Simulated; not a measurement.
# BN (F-43m): free strain along [111] against strain, fitted and tested on a withheld row

System: BN (F-43m), 1 B and 1 N in the cell. From the study “BN (F-43m): modes against biaxial strain in the (111) plane”.

Method: DFT LDA, scalar-relativistic, plane waves, PAW; PAW set soft_1. Settings shared by all rows: cutoff 420 eV. The PAW files were made for PBE; the program adapts parts of them to the functional of the run, but their partial waves stay those of PBE, an approximation that was not tested in this session. Only the zone centre was solved, so an instability at another wavevector cannot show here.

Stress is positive in compression; energies are extrapolated to zero smearing, and E0 is that at rest; the axis is the normal of the plane; the edges not held and the atoms are relaxed in each cell.

The table, with one value held back:

| strain (%) | free strain along [111] (%) |
| --- | --- |
| -4 | 0.674 |
| -3 | 0.502 |
| -2 | ? |
| -1 | 0.165 |
| 0 | 0.000 |
| 1 | -0.163 |
| 2 | -0.323 |
| 3 | -0.479 |
| 4 | -0.632 |

What free strain along [111] should the row at strain = -2 % hold? Fit a suitable law to the other rows.

**Law.** A free edge answers a strain in proportion at first, so a cubic holds the ratio and its change. In symbols, y = c0 + c1 x + c2 x² + c3 x³, both in %, with free strain along [111] in %.

**Fit.** Least squares on 8 rows gives c0 = -3.3469e-4, c1 = -0.16401, c2 = 0.001327 and c3 = 4.8734e-5.

| strain (%) | computed | fit | computed − fit |
| --- | --- | --- | --- |
| -4 | 0.674 | 0.6738 | 0.0002 |
| -3 | 0.502 | 0.5023 | -0.0003 |
| -1 | 0.165 | 0.1650 | 0.0000 |
| 0 | 0.000 | -0.0003 | 0.0003 |
| 1 | -0.163 | -0.1630 | 0.0000 |
| 2 | -0.323 | -0.3227 | -0.0003 |
| 3 | -0.479 | -0.4791 | 0.0001 |
| 4 | -0.632 | -0.6320 | 0.0000 |

At zero strain the ratio is −c1 = 0.164, the biaxial relaxation ratio of this plane.

**Prediction.** At strain = -2 % the law predicts 0.3326 %. The computed value is 0.332 %, within one unit of its last digit of the prediction. The row lies between fitted rows, so this is an interpolation. The miss is of the size of the rounding of the printed values.

Wall times in the study that this comes from, which may hold more runs than are used here (LDA, BN, 2 atoms, cutoff 420 eV), all on 4 threads of AMD EPYC (Zen 3), shared host:

| run | k-mesh | runs | wall time |
| --- | --- | --- | --- |
| cell relaxation | 10×10×10 | 1 | 3.4 s |
| cell relaxation | 12×12×12 | 10 | 2.4 to 18 s each |
| DFPT phonons | 12×12×12 | 9 | 8.6 to 18 s each |

[Hosts, paths, dates, database ids (printed as entryN), source tags and the programs' standing remarks are cut or masked in the printed files.]
